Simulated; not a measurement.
# AgBr: band edges, effective masses and transport

How do electrons and holes move in AgBr? Find the band edges, their curvature and the transport coefficients against doping.

Program: an electronic-structure code. Level of theory: DFT LDA, scalar-relativistic, plane waves, norm-conserving pseudopotentials. Results are calculated unless marked as measured.

The database entry behind the starting cell differs from later determinations by our own check (about 0.6 % short of the room-temperature cell), so it need not match the best structure at ambient conditions.

### 1. The structure

Symmetry: Fm-3m, No. 225, cubic system. Conventional cell: a = 5.740 Å, b = 5.740 Å, c = 5.740 Å, α = 90.00°, β = 90.00°, γ = 90.00°. Nearest to Ag lie 6 Br at 2.87 Å. Nearest to Br lie 6 Ag at 2.87 Å. Farther neighbours and most contacts between anions are not listed.

### 2. A first look on a coarse mesh

A coarse mesh with broad smearing shows cheaply whether there is a gap and how far the cell is from rest. The later settings follow from it.

File input.yaml:

```yaml
crystal:
  lattice:
    - [0.0, 2.87015, 2.87015]
    - [2.87015, 0.0, 2.87015]
    - [2.87015, 2.87015, 0.0]
  atoms:
    - { symbol: Ag, position: [0.0, 0.0, 0.0] }
    - { symbol: Br, position: [0.5, 0.5, 0.5] }
kpoints:
  mp_grid: { grid: [6, 6, 6] }
hamiltonian:
  xc: lda
  pseudopotentials: { kind: nc }
scf:
  occupations: { method: gaussian, width: 0.1 }
output:
  forces: true
  stress: true
  eigenvalues: true
```

Command:

```
dft run input.yaml --threads 4 --pin off --max-ram 9216MiB --backend cpu --events-out ev --progress --plain --runs-dir out
```

Numbers of over 12 decimals in the logs are rounded to 6 here.

What it wrote:

```text
Engine: dft, x86_64-unknown-linux-gnu
Pseudopotentials: kind: nc
Pseudopotential: Ag, nc, valence charge 19, recommended cutoff 1170.089609 eV (normal), Ag.nc.paw (PseudoDojo's, or run here from an input of PseudoDojo's)
Pseudopotential: Br, nc, valence charge 7, recommended cutoff 598.650497 eV (normal), Br.nc.paw (PseudoDojo's, or run here from an input of PseudoDojo's)
Functional definition: SPW92
  exchange = slater_x
  correlation = pw_c
Crystal: 2 atoms, lattice volume = 47.287 Å³
Basis set: ecut = 1170.089609 eV, 4285 PW (Γ)
Bands: 17, of which v1, the nominal top of the filled ones, is band 13 counted from 1 (12 counted from 0)
Symmetry: 48 space group operations
Space group: Fm-3m (ITA 225), of the structure as read, at distance tolerance 3.6e-5 Å
k-points: 16 of 216
Non-local potential: Ag, projectors of the file, l = 0: 2, l = 1: 2, l = 2: 2
Non-local potential: Br, projectors of the file, l = 0: 2, l = 1: 2, l = 2: 2
Initial density: superposition of atomic densities (chi_scale 0.1, normalization cell, long waves kept (reshape's long-wave potential 0.00 eV rms))
Initial wavefunctions: pseudopotential atomic-orbital guess
Functional: x = slater, c = lda
SCF iter   1: F=—  HF=-4647.708759 eV  |F-HF|=—  |Δ(HF+E_count)|=         —  Δρ=4.77e-2  dr2=1.28e0  ethr=3.10e-3  ⟨swp⟩=5.4  Hψ=1386  notcnv=0
preconditioner: auto → none  [insulator: Δε(μ)=0.425 eV  Ē_g=10.929 eV  σ=0.100 eV  W_gap=1.00  n_scr=14 (ndim 8)  ℏωp=22.9 eV  f_vac=0.008  D(μ)=0.00/eV (n_scr^D=0)  ε∞_Penn≈5.4]
SCF iter   2: F=—  HF=-4647.382882 eV  |F-HF|=—  |Δ(HF+E_count)|=   3.26e-1  Δρ=2.63e-2  dr2=3.01e-1  ethr=3.10e-3  ⟨swp⟩=3.8  Hψ=749  notcnv=0
SCF iter   3: F=—  HF=-4647.293480 eV  |F-HF|=—  |Δ(HF+E_count)|=   8.94e-2  Δρ=3.57e-3  dr2=2.69e-3  ethr=1.16e-3  ⟨swp⟩=2.9  Hψ=590  notcnv=0
SCF iter   4: F=—  HF=-4647.293173 eV  |F-HF|=—  |Δ(HF+E_count)|=   3.07e-4  Δρ=1.31e-3  dr2=2.76e-4  ethr=1.04e-5  ⟨swp⟩=2.1  Hψ=445  notcnv=0
SCF iter   5: F=—  HF=-4647.293156 eV  |F-HF|=—  |Δ(HF+E_count)|=   1.74e-5  Δρ=1.74e-4  dr2=1.17e-5  ethr=1.06e-6  ⟨swp⟩=2.2  Hψ=479  notcnv=0
SCF iter   6: F=—  HF=-4647.293027 eV  |F-HF|=—  |Δ(HF+E_count)|=   1.29e-4  Δρ=3.12e-5  dr2=1.68e-7  ethr=4.49e-8  ⟨swp⟩=2.4  Hψ=419  notcnv=0
SCF iter   7: F=-4647.293027 eV  HF=-4647.293027 eV  |F-HF|=3.57e-8  |Δ(HF+E_count)|=   7.02e-8  Δρ=1.15e-5  dr2=4.06e-8  ethr=3.85e-10  ⟨swp⟩=6.6  Hψ=1418  notcnv=0
SCF 1 converged in 7 iterations: F = -4647.293027 eV  dr2 = 4.06e-8
SCF converged after 7 iterations
Free energy (F): -4647.293027 eV
Harris-Foulkes:  -4647.293027 eV  (|F-HF|=3.57e-8)
Internal energy: -4647.292984 eV  (E = F + TS)
E sigma→0 (E₀):  -4647.293006 eV
Entropy (-TS):   -0.000043 eV (-0.022 meV/atom)
Fermi energy:    8.131915 eV
--- Per-component energies (eV) ---
  E_band       = -369.593376
  E_kinetic    = 1565.732123
  E_local      = -4137.173373  (includes V_loc(G=0)·N_el)
  E_nonlocal   = -3.158994
  E_hartree    = 1415.857886
  E_xc         = -767.232112
  E_vxc        = -626.695241  (∫ρ·V_xc dr)
  E_ewald      = -2721.318514
  E_smearing   = -0.000043  (= −TS)
  E_closure    = -0.000000  (closes the sum)
  Σ components = -4647.293027   (vs F -4647.293027, Δ=0.00e0)
--- Forces (eV/Å), atoms counted from 1 ---
  atom   1  Ag     0.00000000    -0.00000000     0.00000000
  atom   2  Br     0.00000000     0.00000000     0.00000000
  max |Σ_I F_I| component: 1.03e-29 eV/Å
--- Stress (GPa, compression-positive) ---
       -4.207447      -0.000000       0.000000
        0.000000      -4.207447       0.000000
        0.000000       0.000000      -4.207447
  P = ⅓ Tr σ = -4.2074 GPa (-42.074 kbar)
--- Band table (eV; the first three rows and the last of 16) ---
  k-point 0: bands = [... 9 lower, 5.0641, 5.9880, 5.9880, 5.9880, 8.2938, 17.7747, 17.7747, 17.7747]
  k-point 1: bands = [... 9 lower, 5.1399, 5.5336, 6.6799, 6.6799, 9.6632, 15.8064, 16.9179, 16.9179]
  k-point 2: bands = [... 9 lower, 5.2978, 5.6225, 7.5423, 7.5423, 11.1831, 14.3713, 15.2088, 15.2088]
  k-point 15: bands = [... 9 lower, 5.4875, 5.5014, 5.5712, 6.2244, 10.7242, 15.0430, 15.9016, 16.0020]
```

The job ended after 4.5 s (4 threads of Intel Xeon at 2.50GHz (Skylake/Cascade Lake), shared host; peak memory 0.38 GiB).

The column dr2 measures how far the density is from self-consistency, as an energy; F and HF (Harris–Foulkes) agree once it is small.

Numbers from this step:

```
free energy                         : -4647.2930 eV
pressure                            : -4.207 GPa
energy per atom                     : -2323.6465 eV
volume per atom                     : 23.64 Å³/atom
VBM k                               : 0, 0, -0.5
CBM k                               : 0, 0, 0
gap on the ground-state mesh        : 0.3745 eV
direct gap on the ground-state mesh : 2.306 eV
```

The cell starts stretched (-4.2 GPa), and the mesh shows a gap of 0.37 eV.

### 3. Relaxing the structure

Band edges move by tens of meV for each per cent of volume, so cell and ions are relaxed before anything is read from the bands.

input.yaml, the sections that differ from step 2:

```yaml
kpoints:
  mp_grid: { grid: [10, 10, 10] }
scf:
  occupations: { method: gaussian, width: 0.02 }
relax:
  adjacent_minimum: "off"
  f_tol: 0.005
  max_steps: 80
  cell: { stress_tol: 0.05 }
# crystal, hamiltonian, output: as in step 2
```

What it wrote:

```text
[...]
Crystal: 2 atoms, lattice volume = 47.287 Å³
Basis set: ecut = 1170.089609 eV, 4285 PW (Γ)
Bands: 17, of which v1, the nominal top of the filled ones, is band 13 counted from 1 (12 counted from 0)
Symmetry: 48 space group operations
[...]
k-points: 47 of 1000
[...]
SCF iter   1: F=—  HF=-4647.711573 eV  |F-HF|=—  |Δ(HF+E_count)|=         —  Δρ=4.77e-2  dr2=1.28e0  ethr=3.10e-3  ⟨swp⟩=5.0  Hψ=4185  notcnv=0
[...]
SCF iter   7: F=-4647.294862 eV  HF=-4647.294862 eV  |F-HF|=3.45e-8  |Δ(HF+E_count)|=   6.06e-8  Δρ=1.08e-5  dr2=3.86e-8  ethr=3.85e-10  ⟨swp⟩=6.2  Hψ=4032  notcnv=0
SCF 1 converged in 7 iterations: F = -4647.294862 eV  dr2 = 3.86e-8
relax step   1: F+E_penalty+E_count = -4647.29486172 eV  Δ(F+E_penalty+E_count) = +0.000e0 eV  max|allowed force component| = 3.734e-29 eV/Å  Δτ_max = 0.0000 Å  P = -4.232 GPa  Ω = 47.287 Å³  (7 SCF iters, dr2 threshold 1.00e-7 eV, accepted)
Crystal: 2 atoms, lattice volume = 42.169 Å³
Basis set: ecut = 1170.089609 eV, 3839 PW (Γ)
[...]
iter 1 solved again at ethr=9.21e-6 eV; its pass at ethr=3.10e-3 eV (dr2=2.39e-3 eV) is discarded
[...]
SCF iter   6: F=-4647.340527 eV  HF=-4647.340527 eV  |F-HF|=3.54e-10  |Δ(HF+E_count)|=   8.68e-9  Δρ=2.76e-6  dr2=2.04e-9  ethr=7.69e-10  ⟨swp⟩=6.9  Hψ=4273  notcnv=0
SCF 2 converged in 6 iterations: F = -4647.340527 eV  dr2 = 2.04e-9
relax step   2: F+E_penalty+E_count = -4647.34052664 eV  Δ(F+E_penalty+E_count) = -4.566e-2 eV  max|allowed force component| = 3.471e-29 eV/Å  Δτ_max = 0.0000 Å  P = +2.177 GPa  Ω = 42.169 Å³  energy of the carried Pulay correction = +4.005e-4 eV  (6 SCF iters, dr2 threshold 2.00e-7 eV, accepted)
Crystal: 2 atoms, lattice volume = 43.779 Å³
Basis set: ecut = 1170.089609 eV, 3943 PW (Γ)
[...]
SCF iter   4: F=-4647.349008 eV  HF=-4647.349008 eV  |F-HF|=3.44e-8  |Δ(HF+E_count)|=   2.26e-6  Δρ=2.18e-5  dr2=1.19e-7  ethr=7.69e-10  ⟨swp⟩=6.9  Hψ=4962  notcnv=0
SCF 3 converged in 4 iterations: F = -4647.349008 eV  dr2 = 1.19e-7
relax step   3: F+E_penalty+E_count = -4647.34900840 eV  Δ(F+E_penalty+E_count) = -8.482e-3 eV  max|allowed force component| = 2.367e-30 eV/Å  Δτ_max = 0.0000 Å  P = -0.364 GPa  Ω = 43.779 Å³  energy of the carried Pulay correction = +2.697e-4 eV  (4 SCF iters, dr2 threshold 2.00e-7 eV, accepted)
[...]
relax step   4: F+E_penalty+E_count = -4647.34931694 eV  Δ(F+E_penalty+E_count) = -3.085e-4 eV  max|allowed force component| = 2.235e-30 eV/Å  Δτ_max = 0.0000 Å  P = -0.024 GPa  Ω = 43.541 Å³  energy of the carried Pulay correction = +2.888e-4 eV  (3 SCF iters, dr2 threshold 2.00e-7 eV, accepted)
[...]
SCF iter   5: F=-4647.349219 eV  HF=-4647.349219 eV  |F-HF|=1.09e-11  |Δ(HF+E_count)|=  3.64e-12  Δρ=2.27e-7  dr2=1.23e-11  ethr=1.00e-12  ⟨swp⟩=7.4  Hψ=4613  notcnv=0
SCF 5 converged in 5 iterations: F = -4647.349219 eV  dr2 = 1.23e-11
relax step   5: F+E_penalty+E_count = -4647.34921937 eV  Δ(F+E_penalty+E_count) = +9.757e-5 eV  max|allowed force component| = 5.128e-30 eV/Å  Δτ_max = 0.0000 Å  P = -0.036 GPa  Ω = 43.541 Å³  stress off target by 3.64e-2 GPa  SCF on the basis re-selected at this cell (its energy is not comparable with the rows above)  (5 SCF iters)
basis re-selected at this cell: Δ(F+E_penalty+E_count) = +9.757e-5 eV, ΔP = -0.013 GPa vs the last step (what re-selecting the basis moved, of the pressure what is left beyond the Pulay correction that the steps carried, after the strain that the cell walked since its last selection, with what the two solves' SCF thresholds leave and, on support functions, any second-order correction that the steps lacked; it is no measure of the basis error at this ecutwfc). The dense FFT grid was sized anew with the basis: this SCF ran on 45×45×45 points, the steps before it on 48×48×48, so part of this shift can come from that change (see relax.cell in the input reference). [rest of the remark cut]
SCF converged after 5 iterations
Free energy (F): -4647.349219 eV
[...]
Internal energy: -4647.349219 eV  (E = F + TS)
E sigma→0 (E₀):  -4647.349219 eV
Fermi energy:    9.570966 eV
[...]
--- Stress (GPa, compression-positive) ---
       -0.036429      -0.000000       0.000000
       -0.000000      -0.036429      -0.000000
        0.000000      -0.000000      -0.036429
  P = ⅓ Tr σ = -0.0364 GPa (-0.364 kbar)
--- Band table (eV; the first three rows and the last of 47) ---
  k-point 0: bands = [... 9 lower, 6.1354, 7.1393, 7.1393, 7.1393, 9.7600, 19.2244, 19.2244, 19.2244]
  k-point 1: bands = [... 9 lower, 6.1680, 6.8070, 7.5163, 7.5163, 10.4254, 18.0959, 19.0198, 19.0198]
  k-point 2: bands = [... 9 lower, 6.2613, 6.6757, 8.1556, 8.1556, 11.6046, 16.8218, 18.0166, 18.0166]
  k-point 46: bands = [... 9 lower, 6.6867, 6.6885, 6.7480, 7.4848, 12.6986, 16.5875, 16.8351, 17.3179]
--- Relaxed structure (4 steps of the walk, 4 accepted, 1 SCFs on fresh bases) ---
  F+E_penalty+E_count = -4647.34921937 eV   max|allowed force component| = 5.128e-30 eV/Å   (the final SCF, on the basis selected at the relaxed cell)
  cell:  # Å, volume = 43.5407 Å³
    - [0, 2.792256, 2.792256]
    - [2.792256, 0, 2.792256]
    - [2.792256, 2.792256, 0]
  atoms:
    - { symbol: Ag, position: [0, 0, 0] }
    - { symbol: Br, position: [0.5, 0.5, 0.5] }
```

It took 41 s on 4 threads; peak memory 0.5 GiB.

Step by step:

| step | energy less that of the first step (eV) | largest force component (eV/Å) | pressure (GPa) | volume (Å³) |
| --- | --- | --- | --- | --- |
| 1 | 0.0000 | 0.0000 | -4.23 | 47.29 |
| 2 | -0.0457 | 0.0000 | 2.18 | 42.17 |
| 3 | -0.0541 | 0.0000 | -0.36 | 43.78 |
| 4 | -0.0545 | 0.0000 | -0.02 | 43.54 |
| 5* | -0.0544 | 0.0000 | -0.04 | 43.54 |

Relaxation steps marked * repeat the geometry before them on a plane-wave basis chosen anew for their cell, so energy and pressure can jump there.

Forces are held to the 48 operations that the run works with; a distortion that breaks them can't arise in this run.

| conventional cell, symmetrised | before | after | change |
| --- | --- | --- | --- |
| a (Å) | 5.740 | 5.585 | -2.7 % |
| b (Å) | 5.740 | 5.585 | -2.7 % |
| c (Å) | 5.740 | 5.585 | -2.7 % |
| volume (Å³/atom) | 23.64 | 21.77 | -7.9 % |

The relaxed structure:

```cif
data_structure
_symmetry_space_group_name_H-M 'P 1'
_symmetry_Int_Tables_number 1
_cell_length_a 3.9488
_cell_length_b 3.9488
_cell_length_c 3.9488
_cell_angle_alpha 60.000
_cell_angle_beta 60.000
_cell_angle_gamma 60.000
_cell_volume 43.54
loop_
_atom_site_label
_atom_site_type_symbol
_atom_site_fract_x
_atom_site_fract_y
_atom_site_fract_z
_atom_site_occupancy
Ag1 Ag 0.00000 0.00000 0.00000 1
Br2 Br 0.50000 0.50000 0.50000 1
```

This step gave:

* free energy: -4647.3492 eV
* pressure: -0.03643 GPa
* energy per atom: -2323.6746 eV
* volume per atom: 21.77 Å³/atom
* gap on the ground-state mesh: 0.3802 eV
* direct gap on the ground-state mesh: 2.621 eV

The relaxation ends with a pressure of -0.04 GPa.

### 4. Tighter thresholds

The runs that follow take small differences, which need a base closer to rest than an ordinary relaxation gives.

input.yaml, the sections that differ from step 3:

```yaml
crystal:
  lattice:
    - [0.0, 2.7922559876, 2.7922559876]
    - [2.7922559876, 0.0, 2.7922559876]
    - [2.7922559876, 2.7922559876, 0.0]
  atoms:
    - { symbol: Ag, position: [0.0, 0.0, 0.0] }
    - { symbol: Br, position: [0.5, 0.5, 0.5] }
scf:
  occupations: { method: fixed }
relax:
  adjacent_minimum: "off"
  f_tol: 0.001
  max_steps: 60
  cell: { stress_tol: 0.01 }
# kpoints, hamiltonian, output: as in step 3
```

What it wrote:

```text
[...]
Crystal: 2 atoms, lattice volume = 43.541 Å³
Basis set: ecut = 1170.089609 eV, 3839 PW (Γ)
Bands: 17, of which v1, the nominal top of the filled ones, is band 13 counted from 1 (12 counted from 0)
Symmetry: 48 space group operations
[...]
k-points: 47 of 1000
[...]
k-point 46: bands = [... 9 lower, 6.6953, 6.6966, 6.7563, 7.4934, 12.7096, 16.5977, 16.8463, 17.3290]
--- Relaxed structure (3 steps of the walk, 3 accepted, 1 SCFs on fresh bases) ---
[...]
cell:  # Å, volume = 43.5159 Å³
    - [0, 2.791726, 2.791726]
    - [2.791726, 0, 2.791726]
    - [2.791726, 2.791726, 0]
  atoms:
    - { symbol: Ag, position: [0, 0, 0] }
    - { symbol: Br, position: [0.5, 0.5, 0.5] }
[key lines of the parts left out:]
SCF converged after 6 iterations
Free energy (F): -4647.349223 eV
Fermi energy:    9.390340 eV
P = ⅓ Tr σ = -0.0003 GPa (-0.003 kbar)
```

Elapsed: 37 s, on 4 threads; peak memory 0.48 GiB.

Little changed from the start: no atom moved by 0.005 Å and no cell edge by 0.1 %.

This step gave:

```yaml
pressure: -3.12e-4 GPa
volume_per_atom: 21.76 Å³/atom
gap_on_the_ground_state_mesh: 0.3803 eV
direct_gap_on_the_ground_state_mesh: 2.623 eV
```

### 5. Band mesh and path

Transport needs the bands over the whole zone. They are solved at fixed density on 16×16×16 points, with empty bands.

File input.yaml:

```yaml
crystal:
  lattice:
    - [0.0, 2.7917255446, 2.7917255446]
    - [2.7917255446, 0.0, 2.7917255446]
    - [2.7917255446, 2.7917255446, 0.0]
  atoms:
    - { symbol: Ag, position: [0.0, 0.0, 0.0] }
    - { symbol: Br, position: [0.5, 0.5, 0.5] }
kpoints:
  mp_grid: { grid: [10, 10, 10] }
  band_path:
    path:
      - [[0.0, 0.0, 0.0], [0.5, 0.0, 0.5], [0.625, 0.25, 0.625]]
      - [[0.375, 0.375, 0.75], [0.0, 0.0, 0.0], [0.5, 0.5, 0.5], [0.5, 0.25, 0.75], [0.5, 0.0, 0.5]]
    npoints: 8
hamiltonian:
  xc: lda
  pseudopotentials: { kind: nc }
scf:
  occupations: { method: gaussian, width: 0.01 }
  n_extra_bands: 8
output:
  eigenvalues: true
  boltztrap: { nscf_kmesh: [16, 16, 16] }
checkpoint:
  read: start.run
  write: ck
  compress: false
  write_wavefunctions: false
  write_every: 100000
```

What it wrote:

```text
[...]
Crystal: 2 atoms, lattice volume = 43.516 Å³
Basis set: ecut = 1170.089609 eV, 3839 PW (Γ)
Bands: 21, of which v1, the nominal top of the filled ones, is band 13 counted from 1 (12 counted from 0)
Symmetry: 48 space group operations
[...]
k-points: 47 of 1000
[...]
SCF iter   1: F=—  HF=-4647.349222 eV  |F-HF|=—  |Δ(HF+E_count)|=         —  Δρ=3.26e-7  dr2=2.23e-11  ethr=9.11e-9  ⟨swp⟩=6.3  Hψ=9928  notcnv=0
eigensolver tolerance schedule: the retry pair's looser diagonalisation over-reported the residual by 106487.46 of it (diagonalisation noise at 0.46 of the residual, at the tolerance the schedule requests for it); recorded, not acted on — ethr = c·dr2/N_el stays at c = 1.0e-1
[...]
SCF iter   2: F=-4647.349223 eV  HF=-4647.349223 eV  |F-HF|=1.91e-11  |Δ(HF+E_count)|=   7.23e-7  Δρ=2.80e-7  dr2=2.28e-11  ethr=1.00e-12  ⟨swp⟩=6.3  Hψ=3822  notcnv=0
SCF 1 converged in 2 iterations: F = -4647.349223 eV  dr2 = 2.28e-11
NSCF: frozen V_eff on 50 k-points
[...]
SCF converged after 2 iterations
Free energy (F): -4647.349223 eV
[...]
Internal energy: -4647.349223 eV  (E = F + TS)
E sigma→0 (E₀):  -4647.349223 eV
Fermi energy:    9.580783 eV
[...]
--- Band table (eV; the first three rows and the last of 47) ---
  k-point 0: bands = [... 9 lower, 6.1431, 7.1477, 7.1477, 7.1477, 9.7707, 19.2349, 19.2349, 19.2349, ... 4 higher]
  k-point 1: bands = [... 9 lower, 6.1756, 6.8153, 7.5249, 7.5249, 10.4364, 18.1059, 19.0304, 19.0304, ... 4 higher]
  k-point 2: bands = [... 9 lower, 6.2691, 6.6839, 8.1649, 8.1649, 11.6159, 16.8320, 18.0272, 18.0272, ... 4 higher]
  k-point 46: bands = [... 9 lower, 6.6953, 6.6966, 6.7563, 7.4934, 12.7096, 16.5976, 16.8463, 17.3290, ... 4 higher]
```

Elapsed: 23 s, on 4 threads; peak memory 0.55 GiB.

The electronic bands at the labelled points (eV, zero at the Fermi level of the run; v1 is the highest filled band, c1 the lowest empty one):

| point | v4 | v3 | v2 | v1 | c1 | c2 |
| --- | --- | --- | --- | --- | --- | --- |
| Γ | -3.44 | -2.43 | -2.43 | -2.43 | 0.19 | 9.65 |
| halfway | -3.34 | -2.34 | -2.34 | -2.12 | 3.05 | 6.29 |
| X | -3.24 | -2.92 | -2.92 | -2.76 | 0.97 | 6.61 |
| halfway | -2.94 | -2.87 | -2.62 | -2.52 | 1.44 | 6.63 |
| U | -2.99 | -2.73 | -2.52 | -1.63 | 2.49 | 6.47 |
| jump to K | -2.99 | -2.73 | -2.52 | -1.63 | 2.49 | 6.47 |
| halfway | -3.14 | -2.58 | -2.25 | -0.44 | 3.56 | 6.09 |
| Γ | -3.44 | -2.43 | -2.43 | -2.43 | 0.19 | 9.65 |
| halfway | -3.25 | -2.87 | -1.10 | -1.10 | 2.55 | 6.79 |
| L | -3.05 | -2.66 | -0.19 | -0.19 | 3.07 | 6.23 |
| halfway | -3.04 | -2.73 | -1.59 | -0.95 | 4.21 | 4.74 |
| W | -2.88 | -2.83 | -2.83 | -2.05 | 3.54 | 6.75 |
| halfway | -2.92 | -2.90 | -2.87 | -2.29 | 1.96 | 6.72 |
| X | -3.24 | -2.92 | -2.92 | -2.76 | 0.97 | 6.61 |

The electronic bands as a text plot (rows in eV, shown from -6.3 to 4.6 only):

```
    4.4 |                     ++                     ++
    4.0 |                   ++                       + +
    3.5 |                  +    +                   +   ++++
    3.0 |     ++                             +++++++        +
    2.6 |    +  ++        +      ++         +
    2.1 |                +                                   +
    1.7 |  ++     +     +          ++      +                  +
    1.2 |          ++ ++                 ++                    ++
    0.8 | +          +               +
    0.3 |+                            +++
   -0.1 |                     **                ****
   -0.6 |                   **  *            ***    **
   -1.0 |                  *     **         *        **
   -1.5 |                 *        **      *          ***
   -2.0 |    *****       *           *   **            * ****
   -2.4 |************  ******************               *    ***
   -2.9 |         ************** ****    ************************
   -3.3 |***************************************     ***      ***
   -3.8 | *************          *****  ***                    **
   -4.2 |  **          ***    ***  **      *                 ***
   -4.7 |               ***********         ****     *********
   -5.1 |    ***   ********                 *   ******  *********
   -5.6 |       ***        ******            **       **
   -6.0 |                                      *******
         Γ           X  U|K            Γ         L        W     X
```

On this path the gap is indirect, 0.38 eV, with the valence top at L and the conduction bottom at Γ. The least direct gap is 2.62 eV.

(Continued in part 2 of 2.)

[Launcher and loader lines and one remark on files are left out of these logs.]

[Logs are printed without paths, hosts, clocks, repeated set-up lines and the standing remarks that a program may print on its own settings, such as how far it seeks lower states.]

[Hosts, paths, dates, database ids (printed as entryN), source tags and the programs' standing remarks are cut or masked in the printed files.]
